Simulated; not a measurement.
# Charge state +1 of S_O in SnO2 (P4_2/mnm), part 2 of 2

One charge state (+1) of a substitutional impurity in SnO2 (P4_2/mnm), run in a cell of 72 host atoms with 1 O taken out and 1 S put in.

Plane-wave PAW DFT, r2SCAN; relaxation and single points of a defect supercell at fixed charge in a uniform background.

So far: Starting point; Relaxation, r2SCAN.

**2. Relaxation, r2SCAN (continued)**

Level of this step: plane-wave PAW DFT, r2SCAN; relaxation of all atoms of a defect supercell at fixed charge in a uniform background; PAW set soft_1.

Relaxation path:

| step | energy less that of the first step (eV) | largest force component (eV/Å) |
| --- | --- | --- |
| 1 | 0.0000 | 7.7042 |
| 2 | -3.8372 | 1.7451 |
| 3 | -5.0259 | 0.3581 |
| 4 | -5.0601 | 0.1259 |
| 5 | -5.0637 | 0.0147 |
| 6 | -5.0637 | 0.0145 |

The atoms that moved most (Å, from the sites as typed, ahead of the random displacement, the mean shift of all atoms taken out):

| atom | dx | dy | dz | length |
| --- | --- | --- | --- | --- |
| Sn25 | -0.262 | 0.258 | 0.000 | 0.367 |
| Sn68 | 0.169 | -0.168 | 0.125 | 0.269 |
| Sn62 | 0.165 | -0.171 | -0.125 | 0.269 |
| O27 | -0.153 | 0.151 | 0.000 | 0.215 |
| O51 | 0.050 | -0.053 | 0.121 | 0.141 |
| O39 | 0.050 | -0.053 | -0.121 | 0.141 |
| O36 | -0.075 | 0.074 | -0.006 | 0.106 |
| Sn8 | -0.068 | 0.067 | -0.041 | 0.104 |

The largest force component ends at 0.0145 eV/Å, within the tolerance of 0.02 eV/Å. The energy fell by 5.06 eV, counted from the randomly displaced start.

Neighbours of S28 at the end:

| atom | distance (Å) |
| --- | --- |
| Sn25 | 2.333 |
| Sn62 | 2.378 |
| Sn68 | 2.378 |
| O45 | 2.771 |
| O30 | 2.908 |
| O36 | 2.911 |
| O35 | 2.923 |
| O29 | 2.925 |
| O65 | 2.972 |
| O71 | 2.977 |

**3. Single point**

Defect states can disperse in a cell of this size, so the energy is taken again at a 2×2×2 shifted mesh, on the relaxed structure. This run also reports how far each state near the gap is spread, and the spin density at the nuclei.

The sampling is now a 2×2×2 shifted mesh.

qp1_M1.point/input.yaml reads:

```yaml
crystal:
  checkpoint: "../qp1_M1.relax.run"
  host: checkpoint
total_charge: 1
basis:
  ecutwfc: 500
  xc_grid: 2
hamiltonian:
  xc: r2scan
  pseudopotentials: { kind: paw, paw: { folder: soft_1 } }
kpoints:
  mp_grid: { grid: [2, 2, 2], shift: [0.5, 0.5, 0.5] }
magnetization:
  spin_polarized: true
  initial_magnetization: 1
  spin_locking: { lock_magnetization: hard }
scf:
  occupations: { method: fermi_dirac, width: 0.01 }
  max_iter: 80
output:
  forces: true
  eigenvalues: true
  charged_corrections:
    epsilon: [4.6, 4.6, 4.91]
    static_epsilon: [13.48, 13.48, 10.42]
    defect_position: [0.402971, 0.597029, 0.5]
  eigenstates: { localisation: true }
  populations: true
  efg: {}
checkpoint:
  read: "../qp1_M1.relax.run"
  write: "../qp1_M1.point.run"
  compress: false
  write_wavefunctions: false
  write_every: 100000
```

Launch:

```
$ dft run input.yaml --threads 4 --pin off --max-ram 15073MiB --backend cpu --events-out ev --progress --plain --runs-dir out
```

Numbers of over 12 decimals in the logs are rounded to 6 here.

The program printed:

```text
[...]
crystal.checkpoint: the structure is that of <dir>, a `relax` run, at its step 6: its result, under r2scan at a charge of 1 e; 72 atoms read, 0 with a starting moment; crystal.structure_sha256 for this input is
Sn: output.efg is read without spin–orbit coupling, which moves field gradients at and beside such atoms by some per cent and up to a factor of two; PAW files take it under magnetization.noncollinear and magnetization.spin_orbit
[...]
Crystal: 72 atoms, lattice volume = 869.415 Å³
Basis set: ecut = 500 eV, 22119 PW (Γ), exchange–correlation on 144×144×144 points (8 copies of the dense FFT grid, shifted against one another)
Bands: 384, of which v1, the nominal top of the filled ones, is band 312 counted from 1 (311 counted from 0)
Symmetry: 1 space group operations
[...]
k-points: 4 of 8 (time reversal used)
[...]
Stability of the state it starts from, as read at its close in the collinear treatment: not read, because the mixer in use, unlike msr1, does not test its closes by its own steps (another_mixer); its run was given moments
Starting moments: Σ|m| = 1 μB on 72 of 72 sites; this step starts from the density that it was given
[...]
SCF iter   8: F=-172575.724507 eV  HF=-172575.724507 eV  |F-HF|=2.56e-9  |Δ(HF+E_count)|=   4.19e-8  Δρ=7.01e-7 (↑7.01e-7 ↓6.83e-7)  dr2=1.08e-8  dr2_τ=1.33e-10  dr2_m=1.44e-10  M=1.000 μB ∫|m|=1.165 μB  ethr=1.61e-11  ⟨swp⟩=8.2  Hψ=10949  notcnv=0
SCF 1 converged in 8 iterations: F = -172575.724507 eV  dr2 = 1.08e-8
[...]
this state was not tested for a lower state beside it, because the mixer in use, unlike msr1, does not test its closes by its own steps (another_mixer; see scf.mixing.algorithm and scf.lower_state_search)
SCF converged after 8 iterations
Magnetization: 1.0000 μB (312.0000 up, 311.0000 down)
Absolute magnetization: 1.1660 μB (∫|ρ↑−ρ↓|, with the PAW one-centre terms)
[...]
Per-site moments (μB) at R_I (Å): [(0.00020797, 0.848242), (-6.123585713806404e-5, 0.842561), (0.000292721, 0.848958), [... 69 left out ...]
Free energy (F): -172575.724507 eV
[...]
Internal energy: -172575.724507 eV  (E = F + TS)
E sigma→0 (E₀):  -172575.724507 eV
Fermi energy:    9.328905 (↑ 10.465908, ↓ 9.312851) eV
[...]
--- Forces (eV/Å), atoms counted from 1 ---
  atom   1  Sn     0.00916421    -0.00325187    -0.00938552
  atom   2  Sn     0.00233664     0.00114797     0.00071550
  [... 9 atoms left out ...]
  atom  12  O     -0.00646300     0.00276370     0.01121732
  [... 5 atoms left out ...]
  atom  18  O     -0.01066950    -0.01050634     0.00108234
  [... 6 atoms left out ...]
  atom  25  Sn     0.00574108     0.00284235    -0.00265177
  [... 2 atoms left out ...]
  atom  28  S      0.00447372    -0.01359093     0.00292271
  atom  29  O     -0.00723496    -0.00440163    -0.00157198
  [... 15 atoms left out ...]
  atom  45  O      0.00751808    -0.00094256     0.00213711
  [... 16 atoms left out ...]
  atom  62  Sn     0.01647544     0.01648932    -0.00331168
  [... 2 atoms left out ...]
  atom  65  O      0.01312146     0.00424153     0.00031248
  [... 2 atoms left out ...]
  atom  68  Sn    -0.01829398    -0.00869552    -0.00459594
  [... 2 atoms left out ...]
  atom  71  O      0.00454304     0.00469909    -0.00665910
  [... 1 atom left out ...]
  max |Σ_I F_I| component: 4.27e-3 eV/Å
--- PAW observables at the nuclei: V_zz in 10²¹ V/m², potentials from the cell's mean, atoms counted from 1 ---
  [... 22 lines on atoms farther from the defect left out ...]
  atom  12  O  V_zz =    -9.821990   η = 0.1787   by run symmetry: allowed
            electrostatic potential = -627.081082 V   contact ρ = 2155.724330 e/Å³   contact ρ_s (e/Å³): all electrons +0.064467, valence +0.125886
  [... 10 lines on atoms farther from the defect left out ...]
  atom  18  O  V_zz =    -9.805370   η = 0.1801   by run symmetry: allowed
[...]
atom  25  Sn V_zz =   -11.276470   η = 0.8427   by run symmetry: allowed
[...]
atom  28  S  V_zz =   +15.667831   η = 0.1954   by run symmetry: allowed
[...]
atom  29  O  V_zz =    -9.411444   η = 0.0741   by run symmetry: allowed
[...]
atom  45  O  V_zz =   -10.331417   η = 0.2466   by run symmetry: allowed
[...]
atom  62  Sn V_zz =    -9.549368   η = 0.6518   by run symmetry: allowed
[...]
atom  65  O  V_zz =    -9.746459   η = 0.1741   by run symmetry: allowed
[...]
atom  68  Sn V_zz =    -9.555074   η = 0.6571   by run symmetry: allowed
[...]
atom  71  O  V_zz =    -9.768625   η = 0.1740   by run symmetry: allowed
[...]
F Makov-Payne    = n/a  (the rows are of the electrons' constant alone; dft place-levels tells what screens the charge)
[...]
--- Band table (eV; the first three rows and the last of 8) ---
[...]
[... further k-points left out ...]
--- Löwdin populations: 72 sites ---
  site symbol       q [e]    m [muB]
     0     Sn     12.1362    -0.0005
     1     Sn     12.1233    -0.0003
  [... 9 atoms left out ...]
    11      O      6.8542     0.0346
  [... 5 atoms left out ...]
    17      O      6.8535     0.0366
  [... 6 atoms left out ...]
    24     Sn     12.2357    -0.0122
  [... 2 atoms left out ...]
    27      S      6.0067     0.7185
    28      O      6.8505     0.0354
  [... 15 atoms left out ...]
    44      O      6.8521     0.0052
  [... 16 atoms left out ...]
    61     Sn     12.2468    -0.0116
  [... 2 atoms left out ...]
    64      O      6.8530     0.0392
  [... 2 atoms left out ...]
    67     Sn     12.2467    -0.0116
  [... 2 atoms left out ...]
    70      O      6.8537     0.0369
  [... 1 atom left out ...]
  spilling = 0.005059 (of n_electrons = 623.000000)
```

The job ended after 5.2 min (4 threads of Arm Neoverse V2, shared host; peak memory 8 GiB).

Under r2SCAN at a 2×2×2 shifted mesh the largest force component on this structure is 0.02 eV/Å.

States next to the filling edge at the first k-point, on the run's own zero (eigenstates.tsv). The participation number counts the atoms that a state is spread over, of 72; bands count from 0.

| spin | band | energy (eV) | occupation | participation | largest share on | share |
| --- | --- | --- | --- | --- | --- | --- |
| down | 305 | 8.543 | 1.00 | 32.3 | O21 | 0.06 |
| down | 306 | 8.579 | 1.00 | 35.7 | O41 | 0.05 |
| down | 307 | 8.598 | 1.00 | 32.0 | O15 | 0.06 |
| down | 308 | 8.676 | 1.00 | 24.0 | S28 | 0.13 |
| down | 309 | 8.727 | 1.00 | 19.9 | S28 | 0.12 |
| down | 310 | 8.903 | 1.00 | 41.8 | O16 | 0.04 |
| down | 311 | 9.722 | 0.00 | 2.8 | S28 | 0.59 |
| down | 312 | 12.024 | 0.00 | 69.1 | Sn25 | 0.02 |
| down | 313 | 13.534 | 0.00 | 58.8 | Sn62 | 0.04 |
| down | 314 | 13.586 | 0.00 | 60.4 | Sn26 | 0.03 |
| down | 315 | 13.736 | 0.00 | 68.9 | Sn31 | 0.02 |
| up | 306 | 8.520 | 1.00 | 31.0 | S28 | 0.08 |
| up | 307 | 8.557 | 1.00 | 25.1 | S28 | 0.08 |
| up | 308 | 8.592 | 1.00 | 33.4 | O57 | 0.07 |
| up | 309 | 8.627 | 1.00 | 24.7 | O36 | 0.08 |
| up | 310 | 8.650 | 1.00 | 24.7 | O4 | 0.09 |
| up | 311 | 8.934 | 1.00 | 43.6 | O16 | 0.04 |
| up | 312 | 11.995 | 0.00 | 68.9 | Sn25 | 0.02 |
| up | 313 | 13.499 | 0.00 | 56.2 | Sn62 | 0.04 |
| up | 314 | 13.574 | 0.00 | 59.4 | Sn26 | 0.03 |
| up | 315 | 13.714 | 0.00 | 68.0 | Sn31 | 0.02 |
| up | 316 | 14.182 | 0.00 | 57.4 | Sn25 | 0.04 |

Under r2SCAN at the first k-point of a 2×2×2 shifted mesh, the highest filled state is spin up, spread over 44 of 72 atoms, and the lowest empty one, 0.79 eV above it, is spin down, spread over 3 of 72 atoms.

Löwdin populations of the atoms near the centre, and their excess over far atoms of the same element, which can also hold differences between inequivalent host sites (the log counts sites from 0):

| atom | distance from the centre (Å) | electrons | excess |
| --- | --- | --- | --- |
| S28 | 0.10 | 6.007 | - |
| Sn62 | 2.31 | 12.247 | 0.119 |
| Sn68 | 2.31 | 12.247 | 0.119 |
| Sn25 | 2.43 | 12.236 | 0.108 |
| O45 | 2.67 | 6.852 | -0.007 |
| O65 | 2.94 | 6.853 | -0.007 |
| O18 | 2.94 | 6.854 | -0.006 |
| O12 | 2.95 | 6.854 | -0.005 |

The largest moments in the atoms' spheres: S28 0.46, O65 0.04, O71 0.04, O18 0.04, O35 0.03, O12 0.03 μB.

Isotropic hyperfine couplings from the contact spin densities (Fermi contact term with core polarisation, no dipolar part), the largest:

| atom | isotope | distance from the centre (Å) | contact spin density (e/Å³) | A (MHz) |
| --- | --- | --- | --- | --- |
| Sn62 | 119Sn | 2.31 | -0.531 | 132.0 |
| Sn68 | 119Sn | 2.31 | -0.531 | 131.8 |
| Sn25 | 119Sn | 2.43 | -0.466 | 115.7 |
| S28 | 33S | 0.10 | 1.23 | 62.6 |
| Sn19 | 119Sn | 3.79 | -0.104 | 25.8 |
| Sn31 | 119Sn | 3.80 | -0.104 | 25.7 |
| Sn44 | 119Sn | 4.26 | -0.0765 | 19.0 |
| Sn32 | 119Sn | 4.27 | -0.0763 | 18.9 |
| Sn50 | 119Sn | 4.26 | -0.0752 | 18.7 |
| Sn26 | 119Sn | 4.27 | -0.0752 | 18.7 |

From the caveats of place-levels on the r2SCAN run of this state at a 2×2×2 shifted mesh, each cut to its opening words:

- charge +1 (1 μB): its displacements don't fall off away from the defect: farther atoms stand 0.06 Å off the host's places
- charge +1 (1 μB): flagged: stability check not made

**4. Outcome**

| Property | Result |
| --- | --- |
| charge | +1 |
| total moment | 1.00 μB, locked in the input |
| energy gained in the first finished relaxation of this state as set up | 5.06 eV, from the randomly displaced start |
| largest displacement from the ideal sites | 0.37 Å |
| neighbours of S28 | Sn 2.33, Sn 2.38, Sn 2.38, O 2.77, O 2.91, O 2.91, O 2.92, O 2.93 Å |
| correction by place-levels, image charge and alignment (r2SCAN) | 0.32 eV |
| move of S28 off its site | 0.10 Å |
| highest filled state at the first k-point | spin up, spread over 44 of 72 atoms |
| lowest empty state at the first k-point | 0.79 eV above it, spin down, spread over 3 of 72 atoms |
| largest moment in an atom's sphere | 0.46 μB on S28 |
| largest contact hyperfine coupling | 132 MHz (119Sn, Sn62) |

In words: At charge +1 the cell relaxes by 5.06 eV from its start (a figure that depends in part on that start) in its first finished relaxation; after the last one (r2SCAN) atoms stand up to 0.37 Å from the ideal sites; at the first k-point the highest filled state is spread over 44 of 72 atoms and the lowest empty one lies 0.79 eV above it. place-levels (r2SCAN) holds charge +1 at 1 μB, and puts (+1/0) at 0.28 eV above the valence top, with a gap of 1.80 eV. The energy fell by 5.064 eV from the randomly displaced start; against the sites as typed, Sn25 ends farthest off, by 0.37 Å, once the mean shift is taken out. Against a neutral run at the same places, place-levels reads the difference in charge as narrow (0.79 Å where it is widest against the cell, wide from 1.65 Å); the carrier so read can be that of either run. What this leaves open: r2SCAN makes the gap too small and tends to spread out bound carriers; spin–orbit coupling, which can matter with heavy atoms, is left out.

[Logs are printed without paths, hosts, clocks, repeated set-up lines and the standing remarks that a program may print on its own settings, such as how far it seeks lower states.]

[Hosts, paths, dates, database ids (printed as entryN), source tags and the programs' standing remarks are cut or masked in the printed files.]

[A defect's name tells the site on which it was built; relaxed atoms can leave that site.]

[For some hosts the program warned that the k-mesh of the response run may be too coarse for force constants and the static dielectric constant; such warnings are not shown here.]
